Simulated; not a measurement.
# Sharvin conductance of Ta (Im-3m), part 2 of 2

Is Ta (Im-3m) a good ballistic conductor?

unnamed code; plane-wave DFT, PBE, PAW files; ballistic transport by layer matching (Landauer), zero bias.

So far, lead conductance per cell (G₀): step 3 (current along the normal of (100)) 2.51.

## Step 7: Transmission mesh of span 20 Å

This rung of the mesh ladder takes 8×8 points.

This step: plane-wave DFT, PBE, PAW files; ballistic transport by layer matching (Landauer), zero bias.

System of this step: Ta. Symmetry: Im-3m, No. 229, cubic system. Conventional cell: a = 3.303 Å, b = 3.303 Å, c = 3.303 Å, α = 90.00°, β = 90.00°, γ = 90.00°. Nearest to Ta lie 8 Ta at 2.86 Å. built on the (1 1 0) plane.

input.yaml reads:

```yaml
crystal:
  lattice:
    - [2.8601008575, 0.0, 0.0]
    - [-0.9533669525, 2.6965289483, 0.0]
    - [0.0, 0.0, 4.6705251426]
  atoms:
    - { symbol: Ta, position: [0.0, 0.0, 0.0] }
    - { symbol: Ta, position: [0.5, 0.5, 0.5] }
hamiltonian:
  xc: pbe
scf:
  occupations: { method: fermi_dirac, width: 0.1 }
kpoints:
  mp_grid: { grid: [15, 15, 9] }
output:
  transmission: { leads: [[0, 0]], kmesh: [8, 8], e_range: [-0.27, 0.27], de: 0.036 }
```

The run is started by

```sh
dft run input.yaml --threads 4 --pin off --max-ram 15360MiB --backend cpu --events-out ev --progress --plain --runs-dir out
```

It took 4.5 s on 4 threads of AMD EPYC 9R45, shared host; peak memory 0.49 GiB; 13 s of CPU time.

The run finished with changed settings (output.transmission.kmesh = [8, 8]); it serves as a test.

## Step 8: Transmission mesh of span 40 Å

This rung of the mesh ladder takes 16×16 points.

input.yaml, as its differences from that of step 7:

```diff
@@ -15,2 +15,6 @@
 output:
-  transmission: { leads: [[0, 0]], kmesh: [8, 8], e_range: [-0.27, 0.27], de: 0.036 }
+  transmission:
+    leads: [[0, 0]]
+    kmesh: [16, 16]
+    e_range: [-0.27, 0.27]
+    de: 0.036
```

Wall time 13 s (4 threads); peak memory 0.49 GiB; 37 s of CPU time.

The run finished with changed settings (output.transmission.kmesh = [16, 16]); it serves as a test.

## Step 9: Transmission mesh of span 130 Å: output.transmission.kmesh = [50, 50]

This rung of the mesh ladder takes 50×50 points.

input.yaml, as its differences from that of step 8:

```diff
@@ -17,3 +17,3 @@
     leads: [[0, 0]]
-    kmesh: [16, 16]
+    kmesh: [50, 50]
     e_range: [-0.27, 0.27]
```

The job ended after 1.9 min (4 threads; peak memory 0.5 GiB).

Numbers from this step:

```
free energy                                : -19864.5383 eV
energy at zero smearing                    : -19864.4945 eV
cell area                                  : 7.712 Å²
estimated errors of the lead's conductance : 0, 1.5, 1.7 % (band edges, k-mesh, distance from neutral)
lead conductance per cell                  : 1.724 G₀
```

Per spin. The open channels, zone mean, lead by energy, zero at the Fermi level:

```tsv
energy (eV)	open channels, zone mean, lead
-0.270	2.09
-0.234	2.06
-0.198	2.03
-0.162	1.94
-0.126	1.86
-0.090	1.82
-0.054	1.80
-0.018	1.76
0.018	1.69
0.054	1.64
0.090	1.59
0.126	1.56
0.162	1.53
0.198	1.49
0.234	1.43
0.270	1.39
```

Open channels over k1 and k2. At -0.0180 eV from the Fermi level (the log's summary may quote the solved energy on the other side of it).

Ten even steps from '_' (0.00) to '@' (3.28), each cell a mean:
```
************------**--++****************%%------==**********
************------**....************##@@@@++------++********
************------**==__::++********%%@@@@**------==********
++++++++++--------****::____::==++++%%****----------======++
------------------==****__________..------------------------
----------------++++%%%%**------==++++++==------------------
==++++++++++====****####****##%%%%##******++------++%%%%**++
**--__..--++**##@@##**##@@@@@@@@@@@@@@##****++----%%@@@@%%**
****==::____::--%%**##@@@@@@@@@@@@@@@@@@##**++--==%%%%##****
********--____..==##@@@@@@@@@@@@@@@@@@@@@@**++..::**********
********++::__..==%%@@@@@@@@@@@@@@@@@@@@@@##==__..++********
************__..**%%@@@@@@@@@@@@@@@@@@@@@@++==____::********
************..--**##@@@@@@@@@@@@@@@@@@@@##**++______--******
****%%%%@@##----****##@@@@@@@@@@@@@@@@%%**##%%==--..__..--**
**%%@@@@@@++----++****##%%@@@@@@@@%%##****##%%++****++::--++
----==++++--------==********##++++++%%@@##****----==========
--------------------------::........==##**==----------------
====------------------====::::______..++**----------========
****++++==--------##%%@@##****++--..__::**==------++********
**********==------@@@@@@************::__====----==**********
**********==------**%%%%************++::--==----==**********
************------==******************++++==----==**********
```
Columns: k1 (b1) from -0.5 to 0.48; rows upwards: k2 (b2) from -0.5 to 0.48.

K parallel (0, 0); listed up to 1.5 Å⁻¹. Im kz of the slowest decaying states against energy, zero at the Fermi level:

```tsv
energy (eV)	decay 1 (Å⁻¹)	decay 2 (Å⁻¹)	decay 3 (Å⁻¹)	decay 4 (Å⁻¹)
-0.270	0.105	0.400	0.793	1.19
-0.234	0.0849	0.393	0.785	1.18
-0.198	0.0567	0.386	0.777	1.18
-0.162	0.378	0.768	1.18	-
-0.126	0.371	0.760	1.17	-
-0.090	0.363	0.751	1.17	-
-0.054	0.355	0.742	1.17	-
-0.018	0.347	0.733	1.16	-
0.018	0.338	0.724	1.16	-
0.054	0.330	0.714	1.16	-
0.090	0.321	0.705	1.15	-
0.126	0.312	0.694	1.15	-
0.162	0.302	0.684	1.15	-
0.198	0.292	0.673	1.14	-
0.234	0.282	0.662	1.14	-
0.270	0.272	0.651	1.13	-
```

## Step 10: Conductance against the mesh

This step: plane-wave DFT, PBE, PAW files; ballistic transport by layer matching (Landauer), zero bias; conductance against the mesh across the current.

Table of ballistic conductance of the lead by span of the mesh:

```tsv
span of the mesh (Å)	ballistic conductance of the lead (S/m²)
20.0	1.7e15
40.0	1.7e15
80.0	1.7e15
130.0	1.7e15
```

## Step 11: What came out

```yaml
sharvin_conductance_along_the_normal_of_100: 1.8e15 S/m²
sharvin_conductance_along_the_normal_of_110: 1.7e15 S/m²
sharvin_conductance_along_the_normal_of_111: 1.7e15 S/m²
dos_at_the_fermi_level_per_atom: 1.29 states/eV an atom
r_m_s_fermi_speed: 6.5e5 m/s
resistivity_x_relaxation_time: 6.2e-22 Ω m s
```

**Reading.** Ta (Im-3m) conducts ballistically at 1.7 to 1.8×10¹⁵ S/m², above copper's free-electron value, G0 k_F²/4π = 1.14×10¹⁵ S/m² for k_F = 1.36 Å⁻¹. The mean over these directions is 1.8×10¹⁵ S/m²; for a spherical Fermi surface 3/(4 G/A) would give ρλ = 4.3×10⁻¹⁶ Ω m², and narrow wires want a small ρλ. The best direction conducts 3.5 % more than the worst; with an error estimate of up to 3.7 % on each value, that isn't resolved. This Fermi surface has several sheets, so the spherical formula is a guide alone. With the measured resistivity, 13.5 µΩ cm at 300 K (CRC Handbook of Chemistry and Physics, 84th ed., 2003, Electrical Resistivity of Pure Metals), ρτ gives a relaxation time of 4.6 fs and a mean free path near 3.0 nm. A ballistic conductance counts channels; it says nothing of how often electrons scatter. Spin-orbit coupling is left out, which matters for Ta.

[Logs are printed without paths, hosts, clocks, repeated set-up lines and the standing remarks that a program may print on its own settings, such as how far it seeks lower states.]

[Hosts, paths, dates, database ids (printed as entryN), source tags and the programs' standing remarks are cut or masked in the printed files.]
